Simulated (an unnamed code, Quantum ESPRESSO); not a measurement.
# GdS (Fm-3m): what a setting does to the phonons, part 3 of 4

Which settings are enough for the phonons of GdS (Fm-3m)?

Quantum ESPRESSO 7.5; DFT PBEsol, scalar-relativistic, plane waves, PseudoDojo norm-conserving, 4f in core pseudopotentials.

So far. Step 16 (Linear response at Γ, ecutrho 264 Ry): The highest optical mode lies at 282.0 cm⁻¹, +0.1 from the run before. The relaxed cell has a = 5.504 Å (conventional setting).

## (17) Self-consistent run for the response, ecutrho 352 Ry

scf.in reads:

```
 &control
    calculation='scf',
    prefix='x',
    outdir='./tmp',
    pseudo_dir='./pseudo',
    tprnfor=.true.,
    tstress=.true.,
 /
 &system
    ibrav=2,
    celldm(1)=10.40181137,
    nat=2,
    ntyp=2,
    ecutwfc=44.0,
    ecutrho=352.0,
    input_dft='pbesol',
    occupations='smearing',
    smearing='mv',
    degauss=0.02,
 /
 &electrons
    conv_thr=1.0d-12,
    mixing_beta=0.7,
    electron_maxstep=100,
 /
ATOMIC_SPECIES
 Gd    157.2500  Gd.upf
 S      32.0600  S.upf
ATOMIC_POSITIONS crystal
 Gd     0.000000000   0.000000000   0.000000000
 S      0.500000000   0.500000000   0.500000000
K_POINTS automatic
 12 12 12 0 0 0
```

The run is started by

```sh
$ OMP_NUM_THREADS=1 mpirun -n 4 pw.x -nk 4 -in scf.in > scf.out
```

Output:

```text
[banners, grids, parts of the stress and lines that vanish by symmetry left out]
[banner, memory and clock lines left out]
Program PWSCF v.7.5

[...]
Exchange-correlation= PBESOL
                           (   1   4  10   8   0   0   0)
[...]
kinetic-energy cutoff     =      44.0000  Ry
     charge density cutoff     =     352.0000  Ry
     scf convergence threshold =      1.0E-12
[...]
Exchange-correlation= PBESOL
                           (   1   4  10   8   0   0   0)
[...]
48 Sym. Ops., with inversion, found
[...]
number of k points=    72  Marzari-Vanderbilt smearing, width (Ry)=  0.0200
[...]
c_bands:  1 eigenvalues not converged
     c_bands:  1 eigenvalues not converged
[...]
End of self-consistent calculation
[...]
the Fermi energy is    12.8375 ev
!    total energy              =    -105.37630929 Ry
[...]
convergence has been achieved in  19 iterations
[...]
atom    1 type  1   force =     0.00000000    0.00000000   -0.00000000
     atom    2 type  2   force =    -0.00000000   -0.00000000   -0.00000000
     Total force =     0.000000     Total SCF correction =     0.000000
[...]
total   stress  (Ry/bohr**3)                   (kbar)     P=       -1.54
[...]
XML data file, charge density, pseudopotentials, collected wavefunctions
```

## (18) Linear response at Γ, ecutrho 352 Ry

It starts from a fresh copy of the ground state of step 17.

ph.in reads:

```
phonons
 &inputph
    prefix='x',
    outdir='./tmp',
    fildyn='s.dyn',
    tr2_ph=1.0d-18,
    alpha_mix(1)=0.4,
    nmix_ph=8,
 /
0.000000000 0.000000000 0.000000000
```

The run is started by

```sh
$ OMP_NUM_THREADS=1 mpirun -n 4 ph.x -nk 4 -in ph.in > ph.out
```

Output:

```text
[banners, grids, parts of the stress and lines that vanish by symmetry left out]
[banner, memory and clock lines left out]
Program PHONON v.7.5

[...]
Exchange-correlation= PBESOL
                           (   1   4  10   8   0   0   0)
[...]
kinetic-energy cut-off    =      44.0000  Ry
     charge density cut-off    =     352.0000  Ry
     convergence threshold     =      1.0E-18
[...]
Exchange-correlation= PBESOL
                           (   1   4  10   8   0   0   0)
[...]
q = (   0.0000000   0.0000000   0.0000000 )
     49 Sym.Ops. (with q -> -q+G )
     G cutoff =  964.7191  (  31283 G-vectors)     FFT grid: ( 45, 45, 45)
     G cutoff =  482.3595  (  11017 G-vectors)  smooth grid: ( 32, 32, 32)
     number of k points=    72  Marzari-Vanderbilt smearing, width (Ry)=  0.0200
[...]
Mode symmetry, O_h (m-3m)  point group:
[...]
Representation #   1 modes #   1   2   3
[...]
End of self-consistent calculation
     Convergence has been achieved
     Representation #   2 modes #   4   5   6
[...]
End of self-consistent calculation
     Convergence has been achieved
[...]
q = (    0.000000000   0.000000000   0.000000000 )
[...]
freq (    1) =      -0.060694 [THz] =      -2.024549 [cm-1]
     freq (    2) =      -0.060694 [THz] =      -2.024549 [cm-1]
     freq (    3) =      -0.060694 [THz] =      -2.024549 [cm-1]
     freq (    4) =       8.457122 [THz] =     282.099225 [cm-1]
     freq (    5) =       8.457122 [THz] =     282.099225 [cm-1]
     freq (    6) =       8.457122 [THz] =     282.099225 [cm-1]
[...]
Mode symmetry, O_h (m-3m)  point group:
     freq (   1-   3) =         -2.0  [cm-1]   --> T_1u G_15  G_4- I
     freq (   4-   6) =        282.1  [cm-1]   --> T_1u G_15  G_4- I
```

The highest optical mode lies at 282.1 cm⁻¹, +0.1 from the run before.

## (19) Self-consistent run for the response, ecutrho 440 Ry

Edit scf.in of step 17 so:

```diff
@@ -14,3 +14,3 @@
     ecutwfc=44.0,
-    ecutrho=352.0,
+    ecutrho=440.0,
     input_dft='pbesol',
```

The run is started by

```sh
$ OMP_NUM_THREADS=1 mpirun -n 4 pw.x -nk 4 -in scf.in > scf.out
```

Output:

```text
[banners, grids, parts of the stress and lines that vanish by symmetry left out]
[banner, memory and clock lines left out]
Program PWSCF v.7.5

[...]
Exchange-correlation= PBESOL
                           (   1   4  10   8   0   0   0)
[...]
kinetic-energy cutoff     =      44.0000  Ry
     charge density cutoff     =     440.0000  Ry
     scf convergence threshold =      1.0E-12
[...]
Exchange-correlation= PBESOL
                           (   1   4  10   8   0   0   0)
[...]
48 Sym. Ops., with inversion, found
[...]
number of k points=    72  Marzari-Vanderbilt smearing, width (Ry)=  0.0200
[...]
c_bands:  1 eigenvalues not converged
     c_bands:  1 eigenvalues not converged
[...]
End of self-consistent calculation
[...]
the Fermi energy is    12.8375 ev
!    total energy              =    -105.37630929 Ry
[...]
convergence has been achieved in  19 iterations
[...]
atom    1 type  1   force =    -0.00000000   -0.00000000   -0.00000000
     atom    2 type  2   force =     0.00000000    0.00000000    0.00000000
     Total force =     0.000000     Total SCF correction =     0.000000
[...]
total   stress  (Ry/bohr**3)                   (kbar)     P=       -1.54
[...]
XML data file, charge density, pseudopotentials, collected wavefunctions
```

## (20) Zone-centre response, ecutrho 440 Ry

It starts from a fresh copy of the ground state of step 19.

ph.in is that of step 18.

The run is started by

```sh
$ OMP_NUM_THREADS=1 mpirun -n 4 ph.x -nk 4 -in ph.in > ph.out
```

Output:

```text
[banners, grids, parts of the stress and lines that vanish by symmetry left out]
[banner, memory and clock lines left out]
Program PHONON v.7.5

[...]
Exchange-correlation= PBESOL
                           (   1   4  10   8   0   0   0)
[...]
kinetic-energy cut-off    =      44.0000  Ry
     charge density cut-off    =     440.0000  Ry
     convergence threshold     =      1.0E-18
[...]
Exchange-correlation= PBESOL
                           (   1   4  10   8   0   0   0)
[...]
q = (   0.0000000   0.0000000   0.0000000 )
     49 Sym.Ops. (with q -> -q+G )
     G cutoff = 1205.8989  (  43895 G-vectors)     FFT grid: ( 50, 50, 50)
     G cutoff =  482.3595  (  11017 G-vectors)  smooth grid: ( 32, 32, 32)
     number of k points=    72  Marzari-Vanderbilt smearing, width (Ry)=  0.0200
[...]
Mode symmetry, O_h (m-3m)  point group:
[...]
Representation #   1 modes #   1   2   3
[...]
End of self-consistent calculation
     Convergence has been achieved
     Representation #   2 modes #   4   5   6
[...]
End of self-consistent calculation
     Convergence has been achieved
[...]
q = (    0.000000000   0.000000000   0.000000000 )
[...]
freq (    1) =      -0.093378 [THz] =      -3.114751 [cm-1]
     freq (    2) =      -0.093378 [THz] =      -3.114751 [cm-1]
     freq (    3) =      -0.093378 [THz] =      -3.114751 [cm-1]
     freq (    4) =       8.455328 [THz] =     282.039386 [cm-1]
     freq (    5) =       8.455328 [THz] =     282.039386 [cm-1]
     freq (    6) =       8.455328 [THz] =     282.039386 [cm-1]
[...]
Mode symmetry, O_h (m-3m)  point group:
     freq (   1-   3) =         -3.1  [cm-1]   --> T_1u G_15  G_4- I
     freq (   4-   6) =        282.0  [cm-1]   --> T_1u G_15  G_4- I
```

The highest optical mode lies at 282.0 cm⁻¹, -0.1 from the run before.

## (21) Self-consistent run for the response, ecutrho 528 Ry

Edit scf.in of step 19 so:

```diff
@@ -14,3 +14,3 @@
     ecutwfc=44.0,
-    ecutrho=440.0,
+    ecutrho=528.0,
     input_dft='pbesol',
```

The run is started by

```sh
$ OMP_NUM_THREADS=1 mpirun -n 4 pw.x -nk 4 -in scf.in > scf.out
```

Output:

```text
[banners, grids, parts of the stress and lines that vanish by symmetry left out]
[banner, memory and clock lines left out]
Program PWSCF v.7.5

[...]
Exchange-correlation= PBESOL
                           (   1   4  10   8   0   0   0)
[...]
kinetic-energy cutoff     =      44.0000  Ry
     charge density cutoff     =     528.0000  Ry
     scf convergence threshold =      1.0E-12
[...]
Exchange-correlation= PBESOL
                           (   1   4  10   8   0   0   0)
[...]
48 Sym. Ops., with inversion, found
[...]
number of k points=    72  Marzari-Vanderbilt smearing, width (Ry)=  0.0200
[...]
c_bands:  1 eigenvalues not converged
     c_bands:  1 eigenvalues not converged
[...]
End of self-consistent calculation
[...]
the Fermi energy is    12.8375 ev
!    total energy              =    -105.37630929 Ry
[...]
convergence has been achieved in  14 iterations
[...]
atom    1 type  1   force =     0.00000000    0.00000000   -0.00000000
     atom    2 type  2   force =     0.00000000    0.00000000    0.00000000
     Total force =     0.000000     Total SCF correction =     0.000000
[...]
total   stress  (Ry/bohr**3)                   (kbar)     P=       -1.54
[...]
XML data file, charge density, pseudopotentials, collected wavefunctions
```

## (22) Linear response at Γ, ecutrho 528 Ry

It starts from a fresh copy of the ground state of step 21.

ph.in is that of step 20.

The run is started by

```sh
$ OMP_NUM_THREADS=1 mpirun -n 4 ph.x -nk 4 -in ph.in > ph.out
```

Output:

```text
[banners, grids, parts of the stress and lines that vanish by symmetry left out]
[banner, memory and clock lines left out]
Program PHONON v.7.5

[...]
Exchange-correlation= PBESOL
                           (   1   4  10   8   0   0   0)
[...]
kinetic-energy cut-off    =      44.0000  Ry
     charge density cut-off    =     528.0000  Ry
     convergence threshold     =      1.0E-18
[...]
Exchange-correlation= PBESOL
                           (   1   4  10   8   0   0   0)
[...]
q = (   0.0000000   0.0000000   0.0000000 )
     49 Sym.Ops. (with q -> -q+G )
     G cutoff = 1447.0786  (  57439 G-vectors)     FFT grid: ( 54, 54, 54)
     G cutoff =  482.3595  (  11017 G-vectors)  smooth grid: ( 32, 32, 32)
     number of k points=    72  Marzari-Vanderbilt smearing, width (Ry)=  0.0200
[...]
Mode symmetry, O_h (m-3m)  point group:
[...]
Representation #   1 modes #   1   2   3
[...]
End of self-consistent calculation
     Convergence has been achieved
     Representation #   2 modes #   4   5   6
[...]
End of self-consistent calculation
     Convergence has been achieved
[...]
q = (    0.000000000   0.000000000   0.000000000 )
[...]
freq (    1) =      -0.076703 [THz] =      -2.558553 [cm-1]
     freq (    2) =      -0.076703 [THz] =      -2.558553 [cm-1]
     freq (    3) =      -0.076703 [THz] =      -2.558553 [cm-1]
     freq (    4) =       8.455683 [THz] =     282.051221 [cm-1]
     freq (    5) =       8.455683 [THz] =     282.051221 [cm-1]
     freq (    6) =       8.455683 [THz] =     282.051221 [cm-1]
[...]
Mode symmetry, O_h (m-3m)  point group:
     freq (   1-   3) =         -2.6  [cm-1]   --> T_1u G_15  G_4- I
     freq (   4-   6) =        282.1  [cm-1]   --> T_1u G_15  G_4- I
```

The highest optical mode lies at 282.1 cm⁻¹, +0.0 from the run before.

## (23) The series together: ecutrho/ecutwfc

No sum rule. Series, by row:

```
ecutrho/ecutwfc  mode 1 (cm⁻¹)  mode 2 (cm⁻¹)  mode 3 (cm⁻¹)  mode 4 (cm⁻¹)  mode 5 (cm⁻¹)  mode 6 (cm⁻¹)  pressure (GPa)
              4          -6.25          -6.25          -6.25          281.9          281.9          281.9           -0.15
              6          -4.45          -4.45          -4.45            282            282            282           -0.15
              8          -2.02          -2.02          -2.02          282.1          282.1          282.1           -0.15
             10          -3.11          -3.11          -3.11            282            282            282           -0.15
             12          -2.56          -2.56          -2.56          282.1          282.1          282.1           -0.15
```

Shifts of the modes along the series. Table of frequency less that of the tightest run, optical mode 1 by ecutrho/ecutwfc:

```
ecutrho/ecutwfc  frequency less that of the tightest run, optical mode 1 (cm⁻¹)
           4.00                                                           -0.18
           6.00                                                           -0.07
           8.00                                                            0.05
          10.00                                                           -0.01
          12.00                                                               0
```

The optical modes lie up to 0.2 cm⁻¹ from the reference run of the series, and 0.01 cm⁻¹ in the run next to it. These are the frequencies of ph.x before the sum rule.

[end of part 3 of 4]

[Host names and launcher messages were left out of these logs when they were recorded.]

[Logs are printed without paths, hosts, clocks, repeated set-up lines and the standing remarks that a program may print on its own settings, such as how far it seeks lower states.]

[Hosts, paths, dates, database ids (printed as entryN), source tags and the programs' standing remarks are cut or masked in the printed files.]
